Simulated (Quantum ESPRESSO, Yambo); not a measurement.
# WO3 (Pm-3m): G0W0 with Yambo, start to end, part 3 of 3

Wanted: ground state, empty states, screening and self-energy for WO3 (Pm-3m).

Quantum ESPRESSO 7.5 and Yambo 5.3.0; PBEsol and many-body steps on it, plane waves. Known limits of the many-body steps: not at the basis limit; no spin-orbit coupling; coarse k mesh.

So far. Step 3 (Bands along the symmetry lines): The gap is 0.585 eV, as in the run before at this level. Step 4 (Empty states on the mesh, 4×4×4 mesh, 83 bands): On this mesh the gap is 0.585 eV.

## 6. Screening and self-energy, 4×4×4 mesh, 83 bands, screening to 115.6 eV

G0W0 replaces the xc potential by the self-energy, built once from these orbitals. Only a window of levels is corrected, while the sums run over the empty bands that the input names.

This step: G0W0 on PBEsol, plane waves, norm-conserving pseudopotentials.

Input file gw1.in:

```
HF_and_locXC
gw0
dyson
ppa
em1d
rim_cut
RandQpts= 1000000
RandGvec= 1 RL
EXXRLvcs= 72 Ry
VXCRLvcs= 288 Ry
Chimod= "HARTREE"
% BndsRnXp
 1 | 83 |
%
NGsBlkXp= 8.5 Ry
% LongDrXp
 1 | 1 | 1 |
%
% GbndRnge
 1 | 83 |
%
DysSolver= "n"
ExtendOut
PPAPntXp= 27.21138 eV
% QPkrange
 10 | 10 | 15 | 18 |
 1 | 1 | 15 | 18 |
%
```

The run is started by

```bash
OMP_NUM_THREADS=1 mpirun -n 4 yambo -F gw1.in -J gw1 -C gw1 > gw1.log
```

The program printed:

```text
 Yambo, version 5.3.0

 [02] CORE Variables Setup
 =========================

  [... cell, symmetries and grids as in the set-up ...]

  [02.05] Energies & Occupations
  ==============================

  [X] === General ===
  [X] Electronic Temperature                        :  0.000000  0.000000 [eV K]
  [X] Bosonic    Temperature                        :  0.000000  0.000000 [eV K]
  [X] Finite Temperature mode                       : no
  [X] El. density                                   :  0.58033E+24 [cm-3]
  [X] Fermi Level                                   :  5.930474 [eV]

  [X] === Gaps and Widths ===
  [X] Conduction Band Min                           :  0.585310 [eV]
  [X] Valence Band Max                              :  0.000000 [eV]
  [X] Filled Bands                                  :  16
  [X] Empty Bands                                   :   17   83
  [X] Direct Gap                                    :  1.637047 [eV]
  [X] Direct Gap localized at k                     :  1
  [X] Indirect Gap                                  :  0.585310 [eV]
  [X] Indirect Gap between kpts                     :  10   1
  [X] Last valence band width                       :  1.084427 [eV]
  [X] 1st conduction band width                     :  4.925426 [eV]

 [03] Transferred momenta grid and indexing
 ==========================================

 IBZ Q-points                                      :  10
 BZ  Q-points                                      :   64

 K/Q-points units:
 rlu = crystal or reduced units; cc = cartesian coordinates; iku = interal k-units

 Q [ 1]         [rlu]:  0.000000  0.000000  0.000000
 Q [ 2]         [rlu]:  0.000000  0.000000  0.250000
 Q [ 3]         [rlu]:  0.000000  0.000000 -0.500000
 Q [ 4]         [rlu]:  0.000000  0.250000  0.250000
 Q [ 5]         [rlu]:  0.000000  0.250000 -0.500000
 Q [ 6]         [rlu]:  0.000000 -0.500000 -0.500000
 Q [ 7]         [rlu]:  0.250000  0.250000  0.250000
 Q [ 8]         [rlu]:  0.250000  0.250000 -0.500000
 Q [ 9]         [rlu]:  0.250000 -0.500000 -0.500000
 Q [10]         [rlu]: -0.500000 -0.500000 -0.500000

 [04] Coloumb potential Random Integration (RIM)
 ===============================================

  [04.01] RIM initialization
  ==========================

  * Diagonal components only detected *

  8 x (sBL volume)        :  0.083325 [a.u.]
  sBZ random points       :  1000000
  Points outside the sBZ  :   7992674
  RL volume               :  0.666602 [a.u.]
  Integrated volume       :  0.667213 [a.u.]

  [04.02] RIM integrals
  =====================

  Gamma point sphere radius             :  0.079228 [a.u.]
  Points outside the sphere             :   799758
  [Int_sBZ(q=0) 1/q^2]*(Vol_sBZ)^(-1/3) =:  7.677921
                                 should be <:  7.795600

  Summary of Coulomb integrals for non-metallic bands |Q|[au] RIM/Bare

  Q [1] 0.100000E-4 0.984904 * Q [2] 0.218388 1.050352
  Q [4] 0.308847 1.048056 * Q [7] 0.378259 1.034451
  Q [3] 0.436776 1.019613 * Q [5] 0.488331 1.017752
  Q [8] 0.534939 1.015471 * Q [6] 0.617695 1.012155
  Q [9] 0.655164 1.010963 * Q [10] 0.756518 1.008585

 [05] Dipoles
 ============

  [05.01] Setup: observables and procedures
  =========================================

  [WARNING] [x,Vnl] slows the Dipoles computation. To neglect it rename the ns.kb_pp file

 [06] Dynamic Dielectric Matrix (PPA)
 ====================================

 [WR./gw1//ndb.pp]---------------------------------------------------------------
  Brillouin Zone Q/K grids (IBZ/BZ)                :   10   64   10   64
  RL vectors                                       :   4945 [WF]
  Coulomb cutoff potential                         : none
  Electronic Temperature                           :  0.000000 [K]
  Bosonic    Temperature                           :  0.000000 [K]
  PPA    diel. fun.  energies                      : Perdew, Burke & Ernzerhof SOL(X)+Perdew, Burke & Ernzerhof SOL(C)
  wavefunctions                                    : Perdew, Burke & Ernzerhof SOL(X)+Perdew, Burke & Ernzerhof SOL(C)
  Global Gauge                                     : length
  X matrix size                                    :  171
  X band range                                     :    1   83
  X e/h energy range                               : -1.000000 -1.000000 [eV]
  X Time ordering                                  : R
  X Hxc Kernel                                     : HARTREE
  X Drude frequency                                :  0.000000  0.000000
  X poles                                          :  100.0000 [o/o]
  RL vectors in the sum                            :   4945
  [r,Vnl] included                                 : yes
  Field direction                                  :  0.577350E-5  0.577350E-5  0.577350E-5
  BZ energy Double Grid                            : no
  BZ energy DbGd points                            : 0
  BZ Q point size factor                           : -1.000000
  X Optical Averaged directions                    : none

 [07] Local Exchange-Correlation + Non-Local Fock
 ================================================

 [VXC] Plane waves :  30839
 [EXS] Plane waves :   3911

 QP @ state[ 1 ] K range:  1  1
 QP @ state[ 1 ] b range:  15  18
 QP @ state[ 2 ] K range:  10  10
 QP @ state[ 2 ] b range:  15  18

 [xc] Functional : Perdew, Burke & Ernzerhof SOL(X)+Perdew, Burke & Ernzerhof SOL(C)
 [xc] LIBXC used to calculate xc functional
  PP Number of Atomic Species                      :  2
  NLCC RL compoments                               :  30839
  PP Number of Atomic Species                      :  2
  NLCC RL compoments                               :  30839

 [xc] E_xc :  -17.86001 [Ha]
      E_xc :  -35.72002 [Ry]

  Local XC kind (lXC) : Perdew, Burke & Ernzerhof SOL(X)+Perdew, Burke & Ernzerhof SOL(C)
  Non-Local XC kind (nlXC) : Hartree-Fock

  Corrections @ K [1] :  [eV]
 <15|nlXC|15> = -25.14110  0.60150E-17 <15|lXC|15> = -20.31591  0.000000
 <16|nlXC|16> = -25.14103  0.20624E-17 <16|lXC|16> = -20.31592 -0.37763E-15
 <17|nlXC|17> = -11.47325  0.39304E-18 <17|lXC|17> = -16.43211  0.47204E-16
 <18|nlXC|18> = -11.47324 -0.16945E-17 <18|lXC|18> = -16.43211  0.56645E-15

  Corrections @ K [10] :  [eV]
 <15|nlXC|15> = -25.26702 -0.79611E-17 <15|lXC|15> = -20.34273 -0.37763E-15
 <16|nlXC|16> = -25.26700  0.34767E-17 <16|lXC|16> = -20.34275  0.11801E-16
 <17|nlXC|17> = -12.43684  0.88957E-18 <17|lXC|17> = -19.30132 -0.97359E-16
 <18|nlXC|18> = -12.43689  0.86596E-18 <18|lXC|18> = -19.30133 -0.70806E-16

  [07.01] Hartree-Fock occupations report
  =======================================

  [Hartree-Fock] === General ===
  [Hartree-Fock] Electronic Temperature             :  0.000000  0.000000 [eV K]
  [Hartree-Fock] Bosonic    Temperature             :  0.000000  0.000000 [eV K]
  [Hartree-Fock] Finite Temperature mode            : no
  [Hartree-Fock] El. density                        :  0.58033E+24 [cm-3]
  [Hartree-Fock] Fermi Level                        :  5.930474 [eV]

  [Hartree-Fock] === Gaps and Widths ===
  [Hartree-Fock] Conduction Band Min                :  0.613041 [eV]
  [Hartree-Fock] Valence Band Max                   : -0.005586 [eV]
  [Hartree-Fock] Filled Bands                       :  16
  [Hartree-Fock] Empty Bands                        :   17   83
  [Hartree-Fock] Direct Gap                         :  1.697468 [eV]
  [Hartree-Fock] Direct Gap localized at k          :  2
  [Hartree-Fock] Indirect Gap                       :  0.618627 [eV]
  [Hartree-Fock] Indirect Gap between kpts          :   9   2
  [Hartree-Fock] Last valence band width            :  5.871267 [eV]
  [Hartree-Fock] 1st conduction band width          :  11.76218 [eV]

 [08] Dyson equation: Newton solver
 ==================================

  [08.01] G0W0 (W PPA)
  ====================

  [  GW  ] Bands range     :    1   83
  [GW/PPA] G damping       :  0.100000 [eV]

  QP @ state[ 1 ] K range:  1  1
  QP @ state[ 1 ] b range:  15  18
  QP @ state[ 2 ] K range:  10  10
  QP @ state[ 2 ] b range:  15  18

   Sc/G bands                                       :    1   83
   Sc/G damping                                     :  0.100000 ev
   Sc bands terminator                              : no
   Sx RL components                                 :   3911

   QP @ state[ 1 ] K range                          :  1  1
   QP @ state[ 1 ] b range                          :  15  18
   QP @ state[ 2 ] K range                          :  10  10
   QP @ state[ 2 ] b range                          :  15  18
   GF energies kind                                 : Perdew, Burke & Ernzerhof SOL(X)+Perdew, Burke & Ernzerhof SOL(C)
   GF WF`s kind                                     : Perdew, Burke & Ernzerhof SOL(X)+Perdew, Burke & Ernzerhof SOL(C)
   Xs energies kind                                 : Perdew, Burke & Ernzerhof SOL(X)+Perdew, Burke & Ernzerhof SOL(C)
   Xs WF`s kind                                     : Perdew, Burke & Ernzerhof SOL(X)+Perdew, Burke & Ernzerhof SOL(C)

 [11] Game Over & Game summary
```

Numbers from this step:

| Item | Value |
| --- | --- |
| G0W0 gap on the points computed | 1.440 eV |
| starting gap on the mesh | 0.5853 eV |
| k of the valence top | -0.5, -0.5, -0.5 |
| k of the conduction bottom | 0, 0, 0 |
| least direct G0W0 gap on the computed points | 2.593 eV |
| Z at the valence top | 0.7487 |
| Z at the conduction bottom | 0.8063 |

The gap on the mesh goes from 0.59 eV to 1.44 eV, a correction of +0.85 eV.

Limits: finite bands, cutoff and mesh; no spin-orbit coupling; coarse k mesh. v1 is the top filled band, c1 the lowest empty one. The levels before and after the correction (eV, zero at the valence-band top of each column):

```csv
,conduction bottom,valence top
Kohn-Sham,0.59,0.00
G0W0,1.44,0.00
```

```csv
,level,energy (eV)
Kohn-Sham,Γ v2-v1,-1.052
Kohn-Sham,Γ c1-c2,0.585
Kohn-Sham,(-0.5 -0.5 -0.5) v2-v1,0.000
Kohn-Sham,(-0.5 -0.5 -0.5) c1,5.511
Kohn-Sham,(-0.5 -0.5 -0.5) c2,5.511
G0W0,Γ v2-v1,-1.154
G0W0,Γ c1-c2,1.440
G0W0,(-0.5 -0.5 -0.5) v2-v1,0.000
G0W0,(-0.5 -0.5 -0.5) c1,6.654
G0W0,(-0.5 -0.5 -0.5) c2,6.659
```

## 7. Where the time went

Times are wall times on the hardware named with each run, good to a factor of about two.

```csv
step,time,memory (GiB)
ground state,8.3 s,0.28
bands along the symmetry lines,5.2 s,0.24
empty states on the mesh,8.2 s,0.32
```

## 8. Outcome

```
PBEsol gap           : 0.59 eV, indirect
G0W0 gap on the mesh : 1.44 eV
GW settings          : 4×4×4 mesh, 83 bands, screening to 115.6 eV, Godby-Needs plasmon pole
known limits         : not at the basis limit; no spin-orbit coupling; coarse k mesh
```

G0W0 moves the gap on the mesh from 0.59 eV to 1.44 eV (+0.85 eV), with Z of 0.75 and 0.81 at the edges. Only 2 of the mesh's irreducible points were corrected, so a valley elsewhere could overtake. The dearest step here is «screening and self-energy». Bands and cutoff are finite, so the gap is not at the basis limit. The miss can reach some tenths of an eV and take either sign; the mesh is an error of its own. In the G0W0 run levels were corrected at 2 k points alone, so a gap called «on the mesh» is the least over those, and an edge elsewhere would be missed. The 4×4×4 mesh is coarse for this cell, which bears on the long-range parts of exchange and screening. The many-body steps are scalar-relativistic: spin-orbit coupling is not in them.

[Paths, hosts, dates, memory and timing lines, banners, echoed tables and standing remarks are left out of the program output.]

[Logs are printed without paths, hosts, clocks, repeated set-up lines and the standing remarks that a program may print on its own settings, such as how far it seeks lower states.]

[Runs of the session that timed out or met a known fault of the program may be left out.]

[Hosts, paths, dates, database ids (printed as entryN), source tags and the programs' standing remarks are cut or masked in the printed files.]
